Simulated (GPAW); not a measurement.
**KFeF3: what the settings do to the optical spectrum**

How far do the settings move the optical read-outs of KFeF3?

Method: DFT, revPBE, plane-wave PAW (GPAW data sets), scalar-relativistic, RPA, optical limit, in GPAW 26.7.0.

### Step 1. Set-up

It takes space group Pm-3m (No. 221, cubic). The conventional cell has a = 4.120 Å, b = 4.120 Å, c = 4.120 Å, α = 90.00°, β = 90.00°, γ = 90.00°. Fe has 6 F at 2.06 Å nearest. Nearest to K lie 12 F at 2.91 Å. Nearest to F lie 2 Fe at 2.06 Å and 4 K at 2.91 Å. Farther neighbours and most contacts between anions are not listed.

### Step 2. Ground state

The self-consistent density comes first; it also tells whether there is a gap, which decides the occupations and the need for a Drude term.

This step: DFT, revPBE, plane-wave PAW (GPAW data sets), scalar-relativistic, ground state (GPAW 26.7.0).

gs.py

```python
from ase import Atoms
from ase.dft.bandgap import bandgap
from gpaw import GPAW, PW, FermiDirac

atoms = Atoms(['Fe', 'K', 'F', 'F', 'F'],
              cell=[[4.119800000000, 0.000000000000, 0.000000000000],
                    [0.000000000000, 4.119800000000, 0.000000000000],
                    [0.000000000000, 0.000000000000, 4.119800000000]],
              scaled_positions=[[0.000000000000, 0.000000000000, 0.000000000000],
                                [0.500000000000, 0.500000000000, 0.500000000000],
                                [0.000000000000, 0.000000000000, 0.500000000000],
                                [0.000000000000, 0.500000000000, 0.000000000000],
                                [0.500000000000, 0.000000000000, 0.000000000000]],
              pbc=[True, True, True])
atoms.set_initial_magnetic_moments([3.0, 0.0, 0.0, 0.0, 0.0])
atoms.calc = GPAW(mode=PW(400), xc='revPBE', kpts={'size': (6, 6, 6), 'gamma': True},
                  occupations=FermiDirac(0.05), maxiter=150, txt='gs.txt')
print('energy (eV)', atoms.get_potential_energy())
print('Fermi level (eV)', atoms.calc.get_fermi_level())
print('valence electrons', atoms.calc.get_number_of_electrons())
print('gap (eV)', bandgap(atoms.calc, output=None)[0])
print('direct gap (eV)', bandgap(atoms.calc, direct=True, output=None)[0])
print('moments', atoms.get_magnetic_moments().round(3).tolist())
atoms.calc.write('gs.gpw')
```

Command:

```sh
$ OMP_NUM_THREADS=1 python gs.py
```

Numbers of over 12 decimals in the logs are rounded to 6 here.

What it wrote:

```text
__  _  _
 | _ |_)|_||  |
 |__||  | ||/\| - 26.7.0

Versions:
  Python: 3.12.14
  ASE:    3.29.0
  Numpy:  2.5.5
  Scipy:  1.18.1
  Libxc:  7.0.0

Input parameters:
  mode=PW(ecut=400.0),
  kpts=MonkhorstPack(size=(6, 6, 6), gamma=True),
  maxiter=150,
  occupations=Occupations(name='fermi-dirac', width=0.05, fixmagmom=False),
  xc=XC(name='revPBE')

Diagonalizing LCAO Hamiltonian
Converting LCAO to pw mode
[...]
|         13 |        -0.069 |     1.000 |         0.078 |     1.000 |
[...]
|         24 |        13.014 |     0.000 |        14.020 |     0.000 |
|         25 |        16.270 |     0.000 |        16.656 |     0.000 |

No gap
No difference between direct/indirect transitions

--- standard output ---
energy (eV) -22.271978
Fermi level (eV) 5.699432
valence electrons 38.0
gap (eV) 0.0
direct gap (eV) 0.0
moments [3.569, -0.0, 0.075, 0.075, 0.075]
[key lines of the parts left out:]
Converged in 10 steps
Free energy:     -22.289315
dipole moment: (-34.589927, -34.589927, -34.589927)  # |e|*Ang
```

It took 21 s on 1 thread of Intel Xeon Platinum 8488C (Sapphire Rapids), shared host; peak memory 0.17 GiB.

This step gave:

| Quantity | Value |
| --- | --- |
| energy | -22.27 eV |
| Fermi energy | 5.699 eV |
| electrons | 38 |
| site moments | 3.569, 0, 0.075, 0.075, 0.075 μB |

There are states at the Fermi level within the smearing, so the occupations stay smeared and the carriers get a Drude term.

### Step 3. Bands for the response

The response needs many more empty bands than the density does.

This step: DFT, revPBE, plane-wave PAW (GPAW data sets), scalar-relativistic, bands at fixed density (GPAW 26.7.0).

nscf.py

```python
from ase.dft.bandgap import bandgap
from gpaw import GPAW, FermiDirac

calc = GPAW('gs.gpw').fixed_density(kpts={'size': (8, 8, 8), 'gamma': True}, nbands=50, convergence={'bands': 44},
                                    occupations=FermiDirac(0.05), txt='nscf.txt')
print('gap (eV)', bandgap(calc, output=None)[0])
print('direct gap (eV)', bandgap(calc, direct=True, output=None)[0])
print('top band over the Fermi level (eV)', min(calc.get_eigenvalues(kpt=k)[43] for k in range(len(calc.get_ibz_k_points()))) - calc.get_fermi_level())
calc.write('full.gpw', mode='all')
```

Command:

```sh
$ OMP_NUM_THREADS=1 python nscf.py
```

What it wrote:

```text
Diagonalizing LCAO Hamiltonian
Converting LCAO to pw mode
convergence criteria:
- Maximum integral of absolute [eigenst]ate change: 4e-08 eV^2 / valence electron
maximum number of iterations: 150

SCF iterations
|iter     |      energy | eigst |  dens |  magmom |
|iter:   1||             | +3.06 |       |  +4.0000|
|iter:   2||             | +1.88 |       |  +4.0000|
|iter:   3||             | +0.82 |       |  +4.0000|
[...]
|iter:  17||             | -7.01 |       |  +4.0000|
|iter:  18||             | -7.31 |       |  +4.0000|
|iter:  19||             | -7.49c|       |  +4.0000|
SCF steps: 19
  __  _  _
 | _ |_)|_||  |
 |__||  | ||/\| - 26.7.0

Versions:
  Python: 3.12.14
  ASE:    3.29.0
  Numpy:  2.5.5
  Scipy:  1.18.1
  Libxc:  7.0.0

Input parameters:
  mode=PW(ecut=400.0),
  convergence={'bands': 44},
  gpts=array([20, 20, 20]),
  kpts=MonkhorstPack(size=(8, 8, 8), gamma=True),
  maxiter=150,
  nbands=50,
  occupations=Occupations(name='fermi-dirac', width=0.05, fixmagmom=False),
  parallel={},
  xc=XC(name='revPBE')

--- standard output ---
gap (eV) 0.0
direct gap (eV) 0.0
top band over the Fermi level (eV) 22.084753
```

The job ended after 77 s (1 thread; peak memory 0.24 GiB).

### Step 4. Dielectric function, RPA

Local fields let the induced charge screen the field inside the cell, which as a rule lowers ε, most along directions where the density is uneven.

This step: DFT, revPBE, plane-wave PAW (GPAW data sets), scalar-relativistic, RPA, optical limit (GPAW 26.7.0).

df.py

```python
from gpaw.response.df import DielectricFunction

df = DielectricFunction('full.gpw', frequencies={'type': 'nonlinear', 'domega0': 0.03, 'omega2': 8},
                        ecut=80,
                        eta=0.1,
                        nbands=44,
                        rate=0.05,
                        txt='df.txt')
for direction in ['x']:
    df.get_dielectric_function(xc='RPA', direction=direction, filename=f'df_{direction}.csv')
```

Command:

```sh
$ OMP_NUM_THREADS=1 python df.py
```

What it wrote:

```text
Using integrator: PointIntegrator
NonLinearFrequencyDescriptor(from 0.000 to 56.140 eV, 480 points)
Nonperiodic BCs:  [False False False]
Using integrator: PointIntegrator
NonLinearFrequencyDescriptor(from 0.000 to 56.140 eV, 480 points)
Nonperiodic BCs:  [False False False]
Using integrator: PointIntegrator

Calculating chi0 body with:
    Ground state adapter containing:
    Number of spins: 2
    Number of kpoints: 512
    Number of irreducible kpoints: 35
    Number of completely occupied states: 16
    Number of partially occupied states: 21

[...]
Integral kind: spectral function wings

Calculating drude chi0 with:
    Number of frequency points:480
    Plasma frequency decay rate: 0.05 eV

    Ground state adapter containing:
    Number of spins: 2
    Number of kpoints: 512
    Number of irreducible kpoints: 35
    Number of completely occupied states: 16
    Number of partially occupied states: 21

Symmetries of q_c:
    Direct symmetries (Uq -> q): 48
    Indirect symmetries (TUq -> q): 0
In total 48 allowed symmetries.

35 groups of equivalent kpoints. 93.1640625% reduction.

Integral kind: intraband
Plasma frequency:
[[1.51-0.j 0.  +0.j 0.  +0.j]
 [0.  +0.j 1.51-0.j 0.  +0.j]
 [0.  +0.j 0.  +0.j 1.51-0.j]]
```

Wall time 16 s (1 thread); peak memory 0.59 GiB.

This step gave:

```
centre of weight of the strongest loss peak in the window : 1.156 eV
```

The Im ε, E ∥ x has structure finer than the step of the table below, so its rows give means over 0.5 eV, whole bins alone (the curve runs from 0.305 to 19.9 eV). Peaks (eV: height): 5.71: 1.28, 8.33: 1.90, 11.33: 1.77, 13.08: 1.30, 15.25: 1.37.

Sum at mesh points, not converged in k. The Im ε, E ∥ x by photon energy; means over each step:

| photon energy (eV) | Im ε, E ∥ x |
| --- | --- |
| 1.0 | 0.422 |
| 1.5 | 0.127 |
| 2.0 | 0.0609 |
| 2.5 | 0.0341 |
| 3.0 | 0.0274 |
| 3.5 | 0.0259 |
| 4.0 | 0.0317 |
| 4.5 | 0.0810 |
| 5.0 | 0.263 |
| 5.5 | 0.665 |
| 6.0 | 0.918 |
| 6.5 | 0.750 |
| 7.0 | 0.879 |
| 7.5 | 0.920 |
| 8.0 | 1.07 |
| 8.5 | 1.49 |
| 9.0 | 1.07 |
| 9.5 | 0.830 |
| 10.0 | 0.969 |
| 10.5 | 1.22 |
| 11.0 | 1.48 |
| 11.5 | 1.65 |
| 12.0 | 1.14 |
| 12.5 | 0.987 |
| 13.0 | 1.18 |
| 13.5 | 0.996 |
| 14.0 | 0.934 |
| 14.5 | 1.09 |
| 15.0 | 1.30 |
| 15.5 | 1.29 |
| 16.0 | 0.873 |
| 16.5 | 0.730 |
| 17.0 | 0.797 |
| 17.5 | 0.836 |
| 18.0 | 0.818 |
| 18.5 | 0.839 |
| 19.0 | 0.940 |
| 19.5 | 0.976 |

### Step 5. Local-field cutoff, 130 eV

The size of the dielectric matrix is changed.

Edit df.py of step 4 so:

```diff
@@ -3,3 +3,3 @@
 df = DielectricFunction('full.gpw', frequencies={'type': 'nonlinear', 'domega0': 0.03, 'omega2': 8},
-                        ecut=80,
+                        ecut=130,
                         eta=0.1,
```

Command:

```sh
$ OMP_NUM_THREADS=1 python df.py
```

What it wrote:

```text
Using integrator: PointIntegrator
NonLinearFrequencyDescriptor(from 0.000 to 56.140 eV, 480 points)
Nonperiodic BCs:  [False False False]
Using integrator: PointIntegrator
NonLinearFrequencyDescriptor(from 0.000 to 56.140 eV, 480 points)
Nonperiodic BCs:  [False False False]
Using integrator: PointIntegrator

Calculating chi0 body with:
    Ground state adapter containing:
    Number of spins: 2
    Number of kpoints: 512
    Number of irreducible kpoints: 35
    Number of completely occupied states: 16
    Number of partially occupied states: 21

[...]
Integral kind: spectral function wings

Calculating drude chi0 with:
    Number of frequency points:480
    Plasma frequency decay rate: 0.05 eV

    Ground state adapter containing:
    Number of spins: 2
    Number of kpoints: 512
    Number of irreducible kpoints: 35
    Number of completely occupied states: 16
    Number of partially occupied states: 21

Symmetries of q_c:
    Direct symmetries (Uq -> q): 48
    Indirect symmetries (TUq -> q): 0
In total 48 allowed symmetries.

35 groups of equivalent kpoints. 93.1640625% reduction.

Integral kind: intraband
Plasma frequency:
[[1.51-0.j 0.  +0.j 0.  +0.j]
 [0.  +0.j 1.51-0.j 0.  +0.j]
 [0.  +0.j 0.  +0.j 1.51-0.j]]
```

Run time: 28 s. Hardware: 1 thread; peak memory 1.6 GiB.

Read-outs, printed or worked out from the files:

```
centre of weight of the strongest loss peak in the window : 1.158 eV
```

The Im ε has structure finer than the step of the table below, so its rows give means over 1 eV, whole bins alone (the curve runs from 0.305 to 19.9 eV). Peaks (eV: height): base run 5.7: 1.28, 8.3: 1.90, 11.3: 1.77, 13.1: 1.30, 15.2: 1.37; local-field cutoff, 130 eV 5.7: 1.27, 8.3: 1.81, 11.3: 1.79, 13.1: 1.33, 15.2: 1.37.

The runs together. Im ε against photon energy; means over each step:

| photon energy (eV) | base run | local-field cutoff, 130 eV |
| --- | --- | --- |
| 1 | 0.637 | 0.637 |
| 2 | 0.0644 | 0.0642 |
| 3 | 0.0276 | 0.0274 |
| 4 | 0.0359 | 0.0354 |
| 5 | 0.249 | 0.246 |
| 6 | 0.871 | 0.864 |
| 7 | 0.875 | 0.854 |
| 8 | 1.20 | 1.14 |
| 9 | 1.07 | 1.06 |
| 10 | 0.977 | 0.956 |
| 11 | 1.49 | 1.48 |
| 12 | 1.23 | 1.28 |
| 13 | 1.08 | 1.11 |
| 14 | 0.954 | 0.939 |
| 15 | 1.28 | 1.28 |
| 16 | 0.925 | 0.936 |
| 17 | 0.799 | 0.808 |
| 18 | 0.826 | 0.830 |
| 19 | 0.924 | 0.924 |

The centre of weight of the strongest loss peak stays at 1.16 eV, at about the same cost with the bands' step included (this step alone took 28 s, against 16 s).

### Step 6. Another setting tried

In this try the input is made faulty on purpose, to show what that does.

Edit df.py of step 5 so:

```diff
@@ -3,4 +3,4 @@
 df = DielectricFunction('full.gpw', frequencies={'type': 'nonlinear', 'domega0': 0.03, 'omega2': 8},
-                        ecut=130,
-                        eta=0.1,
+                        ecut=80,
+                        eta=0.005,
                         nbands=44,
```

Command:

```sh
$ OMP_NUM_THREADS=1 python df.py
```

What it wrote:

```text
Using integrator: PointIntegrator
NonLinearFrequencyDescriptor(from 0.000 to 56.140 eV, 480 points)
Nonperiodic BCs:  [False False False]
Using integrator: PointIntegrator
NonLinearFrequencyDescriptor(from 0.000 to 56.140 eV, 480 points)
Nonperiodic BCs:  [False False False]
Using integrator: PointIntegrator

Calculating chi0 body with:
    Ground state adapter containing:
    Number of spins: 2
    Number of kpoints: 512
    Number of irreducible kpoints: 35
    Number of completely occupied states: 16
    Number of partially occupied states: 21

    Linear response parametrization:
    q_c: [0.0, 0.0, 0.0]
    Number of frequency points: 480
    Planewave cutoff: 80.0
    Number of bands: 44
    Number of planewaves: 123
    Broadening (eta): 0.005

Integrating chi0 body.

Symmetries of q_c:
    Direct symmetries (Uq -> q): 48
    Indirect symmetries (TUq -> q): 0
In total 48 allowed symmetries.

35 groups of equivalent kpoints. 93.1640625% reduction.

Integral kind: spectral function

Calculating chi0 optical extensions with:
    Ground state adapter containing:
    Number of spins: 2
    Number of kpoints: 512
    Number of irreducible kpoints: 35
    Number of completely occupied states: 16
    Number of partially occupied states: 21

    Linear response parametrization:
    Number of frequency points: 480
    Planewave cutoff: 80.0
    Number of bands: 44
    Number of planewaves: 123
    Broadening (eta): 0.005
Integrating chi0 head and wings.

Symmetries of q_c:
    Direct symmetries (Uq -> q): 48
    Indirect symmetries (TUq -> q): 0
In total 48 allowed symmetries.

35 groups of equivalent kpoints. 93.1640625% reduction.

Integral kind: spectral function wings

Calculating drude chi0 with:
    Number of frequency points:480
    Plasma frequency decay rate: 0.05 eV

    Ground state adapter containing:
    Number of spins: 2
    Number of kpoints: 512
    Number of irreducible kpoints: 35
    Number of completely occupied states: 16
    Number of partially occupied states: 21

Symmetries of q_c:
    Direct symmetries (Uq -> q): 48
    Indirect symmetries (TUq -> q): 0
In total 48 allowed symmetries.

35 groups of equivalent kpoints. 93.1640625% reduction.

Integral kind: intraband
Plasma frequency:
[[1.51-0.j 0.  +0.j 0.  +0.j]
 [0.  +0.j 1.51-0.j 0.  +0.j]
 [0.  +0.j 0.  +0.j 1.51-0.j]]
```

Wall time 17 s (1 thread); peak memory 0.59 GiB.

The run finished. A setting was moved off its sound value on purpose, so it serves as a test and not as the result.

The fault put into the input: a broadening far under the mesh's level spacing.

The base run's input doesn't have this fault.

The centre of weight of the strongest loss peak stays at 1.16 eV, at about the same cost with the bands' step included (this step alone took 17 s, against 16 s). The lines are 0.005 eV wide here and 0.1 eV there, which moves peaks by itself.

The Im ε has structure finer than the step of the table below, so its rows give means over 1 eV, whole bins alone (the curve runs from 0.305 to 19.9 eV). Peaks (eV: height): sound run 5.7: 1.28, 8.3: 1.90, 11.3: 1.77, 13.1: 1.30, 15.2: 1.37; this run 5.7: 2.47, 5.9: 1.63, 8.4: 3.11, 11.3: 2.21, 11.6: 1.98, 13.2: 1.57, 15.2: 1.58.

The runs together. Table of Im ε by photon energy; means over each step:

| photon energy (eV) | sound run | this run |
| --- | --- | --- |
| 1 | 0.637 | 0.429 |
| 2 | 0.0644 | 0.0426 |
| 3 | 0.0276 | 0.0125 |
| 4 | 0.0359 | 0.00808 |
| 5 | 0.249 | 0.182 |
| 6 | 0.871 | 0.941 |
| 7 | 0.875 | 0.893 |
| 8 | 1.20 | 1.28 |
| 9 | 1.07 | 1.03 |
| 10 | 0.977 | 0.956 |
| 11 | 1.49 | 1.55 |
| 12 | 1.23 | 1.23 |
| 13 | 1.08 | 1.08 |
| 14 | 0.954 | 0.916 |
| 15 | 1.28 | 1.34 |
| 16 | 0.925 | 0.910 |
| 17 | 0.799 | 0.794 |
| 18 | 0.826 | 0.826 |
| 19 | 0.924 | 0.931 |

[end of part 1 of 2]

[Machine, clock and banner lines and Python warnings are left out of the logs.]

[Logs are printed without paths, hosts, clocks, repeated set-up lines and the standing remarks that a program may print on its own settings, such as how far it seeks lower states.]

[Hosts, paths, dates, database ids (printed as entryN), source tags and the programs' standing remarks are cut or masked in the printed files.]
